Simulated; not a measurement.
# Bands by layer and vacuum level of the (110) face of In (6-atom slab), part 3 of 4

How far below the vacuum do the levels of the (110) face of In (6-atom slab) lie, and where along the normal do they sit?

DFT, PBE, plane-wave PAW, default files, scalar-relativistic (the session's first sound run).

So far, work function, upper face (eV): step 3 (relaxing the atoms) 3.89.

## (4) Bands by layer (continued)

Regions along c: top from 15.1 to 22.6 Å, middle from 10.4 to 15.1 Å.

States with weight above 0.08 nearest the zero at (½,0) of the zone, within the window kept, -8.0 to 2.6 eV (levels that the program groups as degenerate share a row):

```
E (eV)  weight, total  weight, top  weight, middle
 -1.70           1.00         0.43            0.15
 -1.64           1.00         0.20            0.59
 -1.56           1.00         0.12            0.77
 -1.45           1.00         0.47            0.06
 -1.38           1.00         0.45            0.11
 -0.97           1.00         0.42            0.15
 -0.81           1.00         0.35            0.30
 -0.05           1.00         0.35            0.30
  0.38           1.00         0.34            0.33
  1.16           1.00         0.34            0.33
```

States with weight above 0.08 nearest the zero at Γ of the zone, within the window kept, -8.0 to 2.6 eV (levels that the program groups as degenerate share a row):

```
E (eV)  weight, total  weight, top  weight, middle
 -7.82           1.00         0.35            0.29
 -6.63           1.00         0.34            0.33
 -5.15           1.00         0.38            0.23
 -3.33           1.00         0.35            0.30
 -1.46           1.00         0.36            0.27
  0.68           1.00         0.38            0.23
  2.50           1.00         0.37            0.18
```

States with weight above 0.08 nearest the zero at (0,½) of the zone, within the window kept, -8.0 to 2.6 eV (levels that the program groups as degenerate share a row):

```
E (eV)  weight, total  weight, top  weight, middle
 -5.63           2.00         0.40            1.19
 -5.06           2.00         0.85            0.29
 -4.37           2.00         0.71            0.58
 -2.67           2.00         0.62            0.77
 -1.28           2.00         0.80            0.39
  0.42           2.00         0.68            0.64
  2.43           2.00         0.73            0.54
```

States with weight above 0.08 nearest the zero at (½,½) of the zone, within the window kept, -8.0 to 2.6 eV (levels that the program groups as degenerate share a row):

```
E (eV)  weight, total  weight, top  weight, middle
 -5.63           2.00         0.40            1.19
 -5.06           2.00         0.85            0.29
 -4.37           2.00         0.71            0.58
 -2.67           2.00         0.62            0.77
 -1.28           2.00         0.80            0.39
  0.42           2.00         0.68            0.64
  2.43           2.00         0.73            0.54
```

The largest force component on a free atom is 0.037 eV/Å, a little over the usual target of 0.03 eV/Å. At the Fermi level the DOS is 3.02 states/eV a cell, and on the broadened curves In 5p holds 75 % of the total there.

## (5) With spin–orbit coupling

This step: DFT, PBE, plane-wave PAW, default files, with spin-orbit coupling.

Spin–orbit coupling splits and shifts levels of heavy atoms, so the bands are solved again with spinors.

input.yaml reads:

```yaml
crystal:
  lattice:
    - [3.376906444, 0.0, 0.0]
    - [-3.1296723965, 3.3678438885, 0.0]
    - [0.0, 0.0, 25.4938085962]
  atoms:
    - { symbol: In, position: [1.0, 1.0, 0.7295909429] }
    - { symbol: In, position: [1.0, 0.5, 0.6364694201] }
    - { symbol: In, position: [1.0, 1.0, 0.545084706] }
    - { symbol: In, position: [1.0, 0.5, 0.454915294] }
    - { symbol: In, position: [1.0, 1.0, 0.3635305799] }
    - { symbol: In, position: [1.0, 0.5, 0.2704090571] }
kpoints:
  mp_grid: { grid: [16, 16, 1] }
  band_path:
    path:
      - [[0.5, 0.0, 0.0], [0.0, 0.0, 0.0], [0.0, 0.5, 0.0]]
      - [[0.5, 0.5, 0.0], [0.0, 0.0, 0.0], [0.5, -0.5, 0.0]]
    npoints: 15
scf:
  occupations: { method: fermi_dirac, width: 0.05 }
  n_extra_bands: 22
hamiltonian:
  xc: pbe
  pseudopotentials: { kind: paw_fr }
output:
  forces: true
  write_potential: true
  volumetric_format: []
  fatbands: true
magnetization:
  noncollinear: true
  spin_orbit: true
```

Started as:

```console
$ dft run input.yaml --threads 2 --pin off --max-ram 6144MiB --backend cpu --events-out ev --progress --plain --runs-dir out
```

Numbers of over 12 decimals in the logs are rounded to 6 here.

What it wrote:

```text
[...]
non-collinear run that drives no moment, with spin-orbit: no starting moment large enough to seed its density (crystal.atoms[].spin), no starting occupations that ask for one, no magnetisation constraint and no magnetic field, so the semilocal B_xc is pinned to zero
Crystal: 6 atoms, lattice volume = 289.938 Å³
Basis set: ecut = 420 eV, 5679 PW (Γ), exchange–correlation on 48×64×360 points (8 copies of the dense FFT grid, shifted against one another)
Bands: 100, of which v1, the nominal top of the filled ones, is band 78 counted from 1 (77 counted from 0)
Symmetry: 8 space group operations + 8 with time reversal
[...]
k-points: 73 of 256
Projection manifold: j_resolved (fully-relativistic pseudo-atomic orbitals)
[...]
SCF iter   1: F=—  HF=-33598.371951 eV  |F-HF|=—  |Δ(HF+E_count)|=         —  Δρ=1.04e-2  dr2=2.14e0  dr2_m=0.00e0 (ungated)  ethr=2.69e-3  |M|=0.00e0 ∫|m|=0.00e0 μB  |m|>n=0.0e0 m-floor=0.0e0 τ_xc=0.0e0  β_m=1.00  ⟨swp⟩=2.0  Hψ=21069  notcnv=0
[...]
spin=Noncollinear: LDOS preconditioning applied to the charge; magnetization (m_x, m_y, m_z) channels mix plain (no charge-response kernel on spin).
SCF iter   2: F=—  HF=-33598.161253 eV  |F-HF|=—  |Δ(HF+E_count)|=   2.11e-1  Δρ=9.05e-3  dr2=1.75e-1  dr2_m=0.00e0 (ungated)  ethr=2.69e-3  |M|=0.00e0 ∫|m|=0.00e0 μB  |m|>n=0.0e0 m-floor=0.0e0 τ_xc=0.0e0  β_m=0.92  ⟨swp⟩=3.1  Hψ=9128  notcnv=0  defer=312
[...]
SCF iter   8: F=-33598.114631 eV  HF=-33598.114631 eV  |F-HF|=3.22e-8  |Δ(HF+E_count)|=   1.00e-7  Δρ=3.04e-6  dr2=6.42e-8  dr2_m=0.00e0 (ungated)  ethr=1.28e-10  |M|=0.00e0 ∫|m|=0.00e0 μB  |m|>n=0.0e0 m-floor=0.0e0 τ_xc=0.0e0  ⟨swp⟩=18.3  Hψ=32825  notcnv=0
SCF 1 converged in 8 iterations: F = -33598.114631 eV  dr2 = 6.42e-8
[...]
SCF converged after 8 iterations
Magnetization: |M| = 0.0000 μB,  M = (+0.0000, +0.0000, +0.0000) μB
Absolute magnetization: 0.0000 μB (∫|m|)
  site 0: m = (+0.0000, +0.0000, +0.0000) μB, |m| = 0.0000 μB  (R = 1.36 Å)
  site 1: m = (+0.0000, +0.0000, +0.0000) μB, |m| = 0.0000 μB  (R = 1.35 Å)
  site 2: m = (+0.0000, +0.0000, +0.0000) μB, |m| = 0.0000 μB  (R = 1.34 Å)
  site 3: m = (+0.0000, +0.0000, +0.0000) μB, |m| = 0.0000 μB  (R = 1.34 Å)
  site 4: m = (+0.0000, +0.0000, +0.0000) μB, |m| = 0.0000 μB  (R = 1.35 Å)
  site 5: m = (+0.0000, +0.0000, +0.0000) μB, |m| = 0.0000 μB  (R = 1.36 Å)
Free energy (F): -33598.114631 eV
[...]
Internal energy: -33598.088126 eV  (E = F + TS)
E sigma→0 (E₀):  -33598.101379 eV
Entropy (-TS):   -0.026505 eV (-4.417 meV/atom)
Fermi energy:    3.779107 eV
[...]
--- Forces (eV/Å), atoms counted from 1 ---
  atom   1  In     0.00000000     0.00000000    -0.00445944
  atom   2  In     0.00000000     0.00000000     0.04091151
  atom   3  In     0.00000000     0.00000000     0.14734812
  atom   4  In     0.00000000     0.00000000    -0.14734812
  atom   5  In     0.00000000     0.00000000    -0.04091151
  atom   6  In     0.00000000     0.00000000     0.00445944
  max |Σ_I F_I| component: 3.47e-18 eV/Å
--- Band table (eV; the first three rows and the last of 73) ---
  k-point 0: bands = [... 74 lower, 4.4606, 4.4606, 6.2709, 6.2709, 7.4387, 7.4387, 7.5505, 7.5505, ... 18 higher]
  k-point 1: bands = [... 74 lower, 4.4817, 4.4817, 6.2632, 6.2632, 7.0853, 7.0853, 7.4606, 7.4606, ... 18 higher]
  k-point 2: bands = [... 74 lower, 4.4767, 4.4767, 5.9050, 5.9050, 6.0515, 6.0515, 6.8991, 6.8991, ... 18 higher]
  k-point 72: bands = [... 74 lower, 2.3410, 2.3410, 2.4096, 2.4096, 2.7997, 2.7997, 2.9633, 2.9633, ... 18 higher]
```

The job ended after 13 min (2 threads of Arm Neoverse V1, shared host; peak memory 3 GiB; 25 min of CPU time).

Numbers from this step:

- free energy: -33598.1146 eV
- energy at zero smearing: -33598.1014 eV
- smearing term TS: 0.02650 eV
- Fermi energy: 3.779 eV
- work function, upper face: 3.882 eV
- work function, lower face: 3.882 eV

Electronic bands along the path, in eV, zero at the Fermi level; # counts the bands kept:

```
          point    #13    #14    #15    #16    #19    #20    #21    #22
          (½,0)  -1.55  -1.55  -1.44  -1.44  -0.98  -0.98  -0.82  -0.82
0.47 of the way  -0.04  -0.04   0.44   0.44   0.71   0.71   1.06   1.06
              Γ  -1.46  -1.46   0.68   0.68   3.66   3.66   3.77   3.77
0.47 of the way  -0.70  -0.70  -0.47  -0.47   0.93   0.93   1.71   1.71
          (0,½)  -2.67  -2.67  -2.67  -2.67  -1.28  -1.28   0.41   0.41
  jump to (½,½)  -2.67  -2.67  -2.67  -2.67  -1.28  -1.28   0.41   0.41
0.47 of the way  -1.71  -1.71  -1.50  -1.50  -0.21  -0.21   0.38   0.38
              Γ  -1.46  -1.46   0.68   0.68   3.66   3.66   3.77   3.77
0.53 of the way  -1.00  -1.00  -0.74  -0.74   0.26   0.26   1.44   1.44
         (½,−½)  -2.67  -2.67  -2.67  -2.67  -1.28  -1.28   0.41   0.41
```

Side by side:

```
                      quantity  this run  base run  difference
work function, upper face (eV)    3.8821    3.8776     0.00450
work function, lower face (eV)    3.8821    3.8776     0.00450
```

Of the bands kept, 10 cross the Fermi level on this path (spinor bands, one electron each).

[end of part 3 of 4]

[Logs are printed without paths, hosts, clocks, repeated set-up lines and the standing remarks that a program may print on its own settings, such as how far it seeks lower states.]

[Hosts, paths, dates, database ids (printed as entryN), source tags and the programs' standing remarks are cut or masked in the printed files.]

[Maps of the electrostatic potential energy from the program leave out the sawtooth potential of an applied field or a dipole correction, so their vacuum need not be flat; work functions include it.]
